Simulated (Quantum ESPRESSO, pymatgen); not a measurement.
## VN: is the PBE cell converged?

The experiment: a structure determination of VN (doi:10.3390/min10020150, 2020; from the Crystallography Open Database) gives coordinates of symmetry Fm-3m and, in the standard setting, a = 4.1328 Å, at 293 K. Of 2 other database entries left by a screen for date, conditions and known doubts (one for each paper, copies merged, outliers from papers on other subjects dropped), 2 agree within 0.3 % on the edges; their volumes differ by -0.6 to -0.3 %. The calculations give a static lattice, without the thermal and zero-point expansion that the measured cell holds, so a cell somewhat smaller than measured can be the better one. Before PBE is judged against this, how far do numerical settings move its result?

Calculated with Quantum ESPRESSO 7.5; plane-wave DFT, scalar-relativistic, without spin-orbit coupling; levels PBE, program as each step says.

## Step 1: Set-up

It takes space group Fm-3m (No. 225, cubic). The conventional cell has a = 4.133 Å, b = 4.133 Å, c = 4.133 Å, α = 90.00°, β = 90.00°, γ = 90.00°. Nearest to V lie 6 N at 2.07 Å. Nearest to N lie 6 V at 2.07 Å. Farther neighbours and most contacts between anions are not listed.

## Step 2: PBE, the base run (Quantum ESPRESSO, GBRV 1.5 ultrasoft)

The work starts with PBE at the base settings of this series. The cutoff is 544 eV.

pw.in reads:

```
&control
  calculation = 'vc-relax'
  pseudo_dir = './'
  outdir = './tmp'
  disk_io = 'none'
  tstress = .true.
  tprnfor = .true.
  forc_conv_thr = 3.89e-04
  etot_conv_thr = 1.0e-4
  nstep = 60
/
&system
  ibrav = 0
  nat = 2
  ntyp = 2
  ecutwfc = 40
  ecutrho = 240
  occupations = 'smearing'
  smearing = 'fd'
  degauss = 0.00367
  nspin = 2
  starting_magnetization(1) = 0.40
/
&electrons
  conv_thr = 1.0e-08
  mixing_beta = 0.4
  electron_maxstep = 120
/
&ions
/
&cell
  press_conv_thr = 0.15
/
ATOMIC_SPECIES
  V 50.941 v_pbe_v1.4.uspp.F.UPF
  N 14.007 n_pbe_v1.2.uspp.F.UPF
CELL_PARAMETERS angstrom
  0.00000000 2.06640000 2.06640000
  2.06640000 0.00000000 2.06640000
  2.06640000 2.06640000 0.00000000
ATOMIC_POSITIONS crystal
  V 0.50000000 0.50000000 0.50000000
  N 0.00000000 0.00000000 0.00000000
K_POINTS automatic
  11 11 11 0 0 0
```

The run is started by

```bash
$ OMP_NUM_THREADS=1 mpirun -n 4 pw.x -nk 4 -in pw.in > pw.x.log
```

The program printed:

```text
Program PWSCF v.7.5 starts

     This program is part of the open-source Quantum ESPRESSO suite
     for quantum simulation of materials; please cite
         "P. Giannozzi et al., J. Phys.:Condens. Matter 21 395502 (2009);
         "P. Giannozzi et al., J. Phys.:Condens. Matter 29 465901 (2017);
         "P. Giannozzi et al., J. Chem. Phys. 152 154105 (2020);
          URL
     in publications or presentations arising from this work. More details at

     Parallel version (MPI & OpenMP), running on       4 processor cores
     Number of MPI processes:                 4
     Threads/MPI process:                     1

     MPI processes distributed on     1 nodes
     527602 MiB available memory on the printing compute node when the environment starts

     Current dimensions of program PWSCF are:
     Max number of different atomic species (ntypx) = 10
     Max number of k-points (npk) =  40000
     Max angular momentum in pseudopotentials (lmaxx) =  4
     Message from routine setup:
     using ibrav=0 with symmetry is DISCOURAGED, use correct ibrav instead

     K-points division:     npool     =       4
     Subspace diagonalization in iterative solution of the eigenvalue problem:
     a serial algorithm will be used

     G-vector sticks info
     --------------------
     sticks:   dense  smooth     PW     G-vecs:    dense   smooth      PW
     Sum         499     337    121                 7391     4015     821

     Using Slab Decomposition

     bravais-lattice index     =            0
     lattice parameter (alat)  =       5.5224  a.u.
     unit-cell volume          =     119.0885 (a.u.)^3
     number of atoms/cell      =            2
     number of atomic types    =            2
     number of electrons       =        18.00
     number of Kohn-Sham states=           13
     kinetic-energy cutoff     =      40.0000  Ry
     charge density cutoff     =     240.0000  Ry
     scf convergence threshold =      1.0E-08
     mixing beta               =       0.4000
     number of iterations used =            8  plain     mixing
     energy convergence thresh.=      1.0E-04
     force convergence thresh. =      3.9E-04
     press convergence thresh. =      1.5E-01
     Exchange-correlation= SLA  PW   PBE  PBE
                           (   1   4   3   4   0   0   0)
     nstep                     =           60

     celldm(1)=   5.522405  celldm(2)=   0.000000  celldm(3)=   0.000000
     celldm(4)=   0.000000  celldm(5)=   0.000000  celldm(6)=   0.000000

     crystal axes: (cart. coord. in units of alat)
               a(1) = (   0.000000   0.707107   0.707107 )
               a(2) = (   0.707107   0.000000   0.707107 )
               a(3) = (   0.707107   0.707107   0.000000 )

     reciprocal axes: (cart. coord. in units 2 pi/alat)
               b(1) = ( -0.707107  0.707107  0.707107 )
               b(2) = (  0.707107 -0.707107  0.707107 )
               b(3) = (  0.707107  0.707107 -0.707107 )

     PseudoPot. # 1 for V  read from file:
     ./v_pbe_v1.4.uspp.F.UPF
     Pseudo is Ultrasoft + core correction, Zval = 13.0
     Generated by new atomic code, or converted to UPF format
     Using radial grid of  853 points,  6 beta functions with:
                l(1) =   0
                l(2) =   0
                l(3) =   1
                l(4) =   1
                l(5) =   2
                l(6) =   2
     Q(r) pseudized with  8 coefficients,  rinner =    1.100   1.100   1.100
                                                       1.100   1.100

     PseudoPot. # 2 for N  read from file:
     ./n_pbe_v1.2.uspp.F.UPF
     Pseudo is Ultrasoft + core correction, Zval =  5.0
     Generated by new atomic code, or converted to UPF format
     Using radial grid of  729 points,  4 beta functions with:
                l(1) =   0
                l(2) =   0
                l(3) =   1
                l(4) =   1
     Q(r) pseudized with  8 coefficients,  rinner =    0.900   0.900   0.900

     atomic species   valence    mass     pseudopotential
     V                13.00    50.94100     V ( 1.00)
     N                 5.00    14.00700     N ( 1.00)

     Starting magnetic structure
     atomic species   magnetization
     V               0.400
     N               0.000

     48 Sym. Ops., with inversion, found

   Cartesian axes

     site n.     atom                  positions (alat units)
         1        V      tau(   1) = (   0.7071068   0.7071068   0.7071068  )
         2        N      tau(   2) = (   0.0000000   0.0000000   0.0000000  )

     number of k points=    56  Fermi-Dirac smearing, width (Ry)=  0.0037
     [... k-point list left out ...]

     Dense  grid:     7391 G-vectors     FFT dimensions: (  27,  27,  27)

     Smooth grid:     4015 G-vectors     FFT dimensions: (  24,  24,  24)

     Estimated max dynamical RAM per process >      21.53 MB

     Estimated total dynamical RAM >      75.29 MB

     Check: negative core charge=   -0.000009
     Generating pointlists ...
     new r_m :   0.2917 (alat units)  1.6108 (a.u.) for type    1
     new r_m :   0.2917 (alat units)  1.6108 (a.u.) for type    2

     Initial potential from superposition of free atoms

     starting charge      17.9988, renormalised to      18.0000
[...]
reciprocal axes: (cart. coord. in units 2 pi/alat)
               b(1) = ( -0.709904  0.709904  0.709904 )
               b(2) = (  0.709904 -0.709904  0.709904 )
               b(3) = (  0.709904  0.709904 -0.709904 )

     PseudoPot. # 1 for V  read from file:
     ./v_pbe_v1.4.uspp.F.UPF
     Pseudo is Ultrasoft + core correction, Zval = 13.0
     Generated by new atomic code, or converted to UPF format
     Using radial grid of  853 points,  6 beta functions with:
[...]
l(6) =   2
     Q(r) pseudized with  8 coefficients,  rinner =    1.100   1.100   1.100
                                                       1.100   1.100

     PseudoPot. # 2 for N  read from file:
     ./n_pbe_v1.2.uspp.F.UPF
     Pseudo is Ultrasoft + core correction, Zval =  5.0
     Generated by new atomic code, or converted to UPF format
     Using radial grid of  729 points,  4 beta functions with:
                l(1) =   0
                l(2) =   0
                l(3) =   1
                l(4) =   1
     Q(r) pseudized with  8 coefficients,  rinner =    0.900   0.900   0.900

     atomic species   valence    mass     pseudopotential
     V                13.00    50.94100     V ( 1.00)
     N                 5.00    14.00700     N ( 1.00)

     Starting magnetic structure
     atomic species   magnetization
     V               0.000
     N              -0.000

     48 Sym. Ops., with inversion, found

   Cartesian axes

     site n.     atom                  positions (alat units)
         1        V      tau(   1) = (   0.7043206   0.7043206   0.7043206  )
         2        N      tau(   2) = (   0.0000000  -0.0000000  -0.0000000  )

     number of k points=    56  Fermi-Dirac smearing, width (Ry)=  0.0037
     [... k-point list left out ...]

     Dense  grid:     7391 G-vectors     FFT dimensions: (  27,  27,  27)

     Smooth grid:     4015 G-vectors     FFT dimensions: (  24,  24,  24)

     Estimated max dynamical RAM per process >      21.60 MB

     Estimated total dynamical RAM >      75.59 MB

     Check: negative core charge=   -0.000008
     Generating pointlists ...

     Initial potential from superposition of free atoms

     starting charge      17.9988, renormalised to      18.0000
     Starting wfcs are   14 randomized atomic wfcs

[...]
per-process dynamical memory:    28.6 Mb

     Self-consistent Calculation

[...]
total energy              =    -165.36094593 Ry
[...]
iteration #  8     ecut=    40.00 Ry     beta= 0.40
     Davidson diagonalization with overlap
     ethr =  1.60E-08,  avg # of iterations =  2.4

     total cpu time spent up to now is       12.8 secs

     total energy              =    -165.36094712 Ry
     estimated scf accuracy    <       0.00000307 Ry

     total magnetization       =     0.00 Bohr mag/cell
     absolute magnetization    =     0.00 Bohr mag/cell

     iteration #  9     ecut=    40.00 Ry     beta= 0.40
     Davidson diagonalization with overlap
     ethr =  1.60E-08,  avg # of iterations =  1.0

     total cpu time spent up to now is       13.0 secs

     total energy              =    -165.36094718 Ry
     estimated scf accuracy    <       0.00000037 Ry

     total magnetization       =     0.00 Bohr mag/cell
     absolute magnetization    =     0.00 Bohr mag/cell

     iteration # 10     ecut=    40.00 Ry     beta= 0.40
     Davidson diagonalization with overlap
     ethr =  2.04E-09,  avg # of iterations =  1.9

     total cpu time spent up to now is       13.3 secs

     total energy              =    -165.36094725 Ry
     estimated scf accuracy    <          4.3E-09 Ry

     total magnetization       =     0.00 Bohr mag/cell
     absolute magnetization    =     0.00 Bohr mag/cell

     iteration # 11     ecut=    40.00 Ry     beta= 0.40
     Davidson diagonalization with overlap
     ethr =  2.41E-11,  avg # of iterations =  1.9

     total cpu time spent up to now is       13.6 secs

     total energy              =    -165.36094725 Ry
     estimated scf accuracy    <          9.7E-10 Ry

     total magnetization       =     0.00 Bohr mag/cell
     absolute magnetization    =     0.00 Bohr mag/cell

     iteration # 12     ecut=    40.00 Ry     beta= 0.40
     Davidson diagonalization with overlap
     ethr =  5.39E-12,  avg # of iterations =  1.4

     Magnetic moment per site  (integrated on atomic sphere of radius R)
     atom   1 (R=0.292)  charge= 10.0604  magn=  0.0000
     atom   2 (R=0.292)  charge=  4.5929  magn= -0.0000

     total cpu time spent up to now is       13.8 secs

     End of self-consistent calculation
     [... eigenvalues left out ...]
     the Fermi energy is    18.5992 ev

!    total energy              =    -165.36094725 Ry
     estimated scf accuracy    <          1.5E-11 Ry
     smearing contrib. (-TS)   =      -0.00108526 Ry
     internal energy E=F+TS    =    -165.35986199 Ry

     The total energy is F=E-TS. E is the sum of the following terms:
     one-electron contribution =     -37.68587021 Ry
     hartree contribution      =      30.00042500 Ry
     xc contribution           =     -25.12306034 Ry
     ewald contribution        =    -132.55135643 Ry

     total magnetization       =     0.00 Bohr mag/cell
     absolute magnetization    =     0.00 Bohr mag/cell

     convergence has been achieved in  12 iterations

     Forces acting on atoms (cartesian axes, Ry/au):

     atom    1 type  1   force =     0.00000000   -0.00000000   -0.00000000
     atom    2 type  2   force =     0.00000000   -0.00000000   -0.00000000

     Total force =     0.000000     Total SCF correction =     0.000000

     Computing stress (Cartesian axis) and pressure

          total   stress  (Ry/bohr**3)                   (kbar)     P=       -0.20
  -0.00000138  -0.00000000  -0.00000000           -0.20       -0.00       -0.00
  -0.00000000  -0.00000138  -0.00000000           -0.00       -0.20       -0.00
  -0.00000000  -0.00000000  -0.00000138           -0.00       -0.00       -0.20

     Message from routine punch:
     Nothing written, as per user request (disk_io='none')

     [... timings left out ...]
=------------------------------------------------------------------------------=
   JOB DONE.
=------------------------------------------------------------------------------=
```

Run time: 15 s. Hardware: 4 MPI ranks of Arm Neoverse V2, shared host; peak memory 0.24 GiB.

Step by step:

```
step  energy less that of the first step (eV)  largest force (eV/Å)  volume (Å³)
   1                                   0.0000                0.0000        17.65
   2                                  -0.0016                0.0000        17.32
   3                                  -0.0024                0.0000        17.44
   4                                  -0.0024                0.0000        17.44
   5                                  -0.0023                0.0000        17.44
```

```csv
"conventional cell, symmetrised",before,after,change
a (Å),4.133,4.117,-0.4 %
b (Å),4.133,4.117,-0.4 %
c (Å),4.133,4.117,-0.4 %
volume (Å³/atom),8.82,8.72,-1.2 %
```

Final coordinates:

```
V N
1.0
     0.00000    2.05826    2.05826
     2.05826    0.00000    2.05826
     2.05826    2.05826    0.00000
V N
1 1
Direct
  0.50000 0.50000 0.50000
  0.00000 0.00000 0.00000
```

Quantum ESPRESSO ends a cell relaxation with one calculation on a basis chosen anew, whose energy isn't comparable with those of the walk. The program keeps the symmetry of the start, so no distortion to lower symmetry was tested.

Conventional cell: a = 4.1165 Å (-0.39 %); volume 8.720 Å³ an atom; the starting moments died out.

PBE: volume error -1.2 %.

## Step 3: PBE, k-mesh 6×6×6

This run takes the base input with another k-mesh, to see whether the cell has converged in Brillouin-zone sampling.

Edit pw.in of step 2 so:

```diff
@@ -44,2 +44,2 @@
 K_POINTS automatic
-  11 11 11 0 0 0
+  6 6 6 0 0 0
```

The program printed:

```text
[banner, memory and clock lines left out]
Program PWSCF v.7.5 starts

          URL

     Message from routine setup:
     using ibrav=0 with symmetry is DISCOURAGED, use correct ibrav instead

     G-vector sticks info

     bravais-lattice index     =            0
     lattice parameter (alat)  =       5.5224  a.u.
     unit-cell volume          =     119.0885 (a.u.)^3
     number of atoms/cell      =            2
[...]
Computing stress (Cartesian axis) and pressure

          total   stress  (Ry/bohr**3)                   (kbar)     P=       -0.02
[...]
0.00000000  -0.00000010  -0.00000000            0.00       -0.02       -0.00
  -0.00000000  -0.00000000  -0.00000010           -0.00       -0.00       -0.02

     Message from routine punch:
     Nothing written, as per user request (disk_io='none')

     [... timings left out ...]
[key lines of the parts left out:]
!    total energy              =    -165.35855417 Ry
total magnetization       =     0.34 Bohr mag/cell
the Fermi energy is    18.5509 ev
convergence has been achieved in  15 iterations
```

Run time: 6.6 s. Hardware: 4 MPI ranks; peak memory 0.24 GiB.

Conventional cell: a = 4.1214 Å (-0.28 %); volume 8.751 Å³ an atom; total moment 0.34 μB a primitive cell.

PBE, k-mesh 6×6×6: volume error -0.8 %, against -1.2 % for PBE; the edges move by 0.12 % at most. The moment changes too, from 0.00 to 0.34 μB, and moment and volume are coupled.

## Step 4: PBE, cutoff 735 eV

This run takes the base input with another plane-wave cutoff, for wavefunctions and density alike. Stress converges more slowly with the basis than energy does, so cells feel a low cutoff first.

Edit pw.in of step 3 so:

```diff
@@ -15,4 +15,4 @@
   ntyp = 2
-  ecutwfc = 40
-  ecutrho = 240
+  ecutwfc = 54
+  ecutrho = 324
   occupations = 'smearing'
@@ -44,2 +44,2 @@
 K_POINTS automatic
-  6 6 6 0 0 0
+  11 11 11 0 0 0
```

The program printed:

```text
[banner, memory and clock lines left out]
Program PWSCF v.7.5 starts

          URL

     Message from routine setup:
     using ibrav=0 with symmetry is DISCOURAGED, use correct ibrav instead

     G-vector sticks info

     bravais-lattice index     =            0
     lattice parameter (alat)  =       5.5224  a.u.
     unit-cell volume          =     119.0885 (a.u.)^3
     number of atoms/cell      =            2
[...]
Computing stress (Cartesian axis) and pressure

     negative rho (up, down):  4.759E-04 4.759E-04
          total   stress  (Ry/bohr**3)                   (kbar)     P=       -0.09
[...]
0.00000000  -0.00000059   0.00000000            0.00       -0.09        0.00
   0.00000000   0.00000000  -0.00000059            0.00        0.00       -0.09

     Message from routine punch:
     Nothing written, as per user request (disk_io='none')

     [... timings left out ...]
[key lines of the parts left out:]
!    total energy              =    -165.36136252 Ry
total magnetization       =     0.00 Bohr mag/cell
the Fermi energy is    18.6084 ev
convergence has been achieved in  12 iterations
```

Elapsed: 20 s, on 4 MPI ranks; peak memory 0.28 GiB.

Conventional cell: a = 4.1159 Å (-0.41 %); volume 8.716 Å³ an atom; the starting moments died out.

PBE, cutoff 735 eV: volume error -1.2 %, against -1.2 % for PBE; the edges move by 0.02 % at most.

## Step 5: PBE, k-mesh 8×8×8

This run takes the base input with another k-mesh, to see whether the cell has converged in Brillouin-zone sampling.

Edit pw.in of step 4 so:

```diff
@@ -15,4 +15,4 @@
   ntyp = 2
-  ecutwfc = 54
-  ecutrho = 324
+  ecutwfc = 40
+  ecutrho = 240
   occupations = 'smearing'
@@ -44,2 +44,2 @@
 K_POINTS automatic
-  11 11 11 0 0 0
+  8 8 8 0 0 0
```

The program printed:

```text
[banner, memory and clock lines left out]
Program PWSCF v.7.5 starts

          URL

     Message from routine setup:
     using ibrav=0 with symmetry is DISCOURAGED, use correct ibrav instead

     G-vector sticks info

     bravais-lattice index     =            0
     lattice parameter (alat)  =       5.5224  a.u.
     unit-cell volume          =     119.0885 (a.u.)^3
     number of atoms/cell      =            2
[...]
Computing stress (Cartesian axis) and pressure

          total   stress  (Ry/bohr**3)                   (kbar)     P=       -0.18
[...]
-0.00000000  -0.00000124  -0.00000000           -0.00       -0.18       -0.00
  -0.00000000  -0.00000000  -0.00000124           -0.00       -0.00       -0.18

     Message from routine punch:
     Nothing written, as per user request (disk_io='none')

     [... timings left out ...]
[key lines of the parts left out:]
!    total energy              =    -165.36092705 Ry
total magnetization       =     0.02 Bohr mag/cell
the Fermi energy is    18.6370 ev
convergence has been achieved in  19 iterations
```

Run time: 11 s. Hardware: 4 MPI ranks; peak memory 0.24 GiB; 45 s of CPU time.

Conventional cell: a = 4.1165 Å (-0.39 %); volume 8.720 Å³ an atom; the starting moments died out.

PBE, k-mesh 8×8×8: volume error -1.2 %, against -1.2 % for PBE; the edges move by 0.00 % at most.

(Part 1 of 2 ends here.)

[Logs are printed without paths, hosts, clocks, repeated set-up lines and the standing remarks that a program may print on its own settings, such as how far it seeks lower states.]

[Hosts, paths, dates, database ids (printed as entryN), source tags and the programs' standing remarks are cut or masked in the printed files.]

[Quantum ESPRESSO's closing line is left out.]
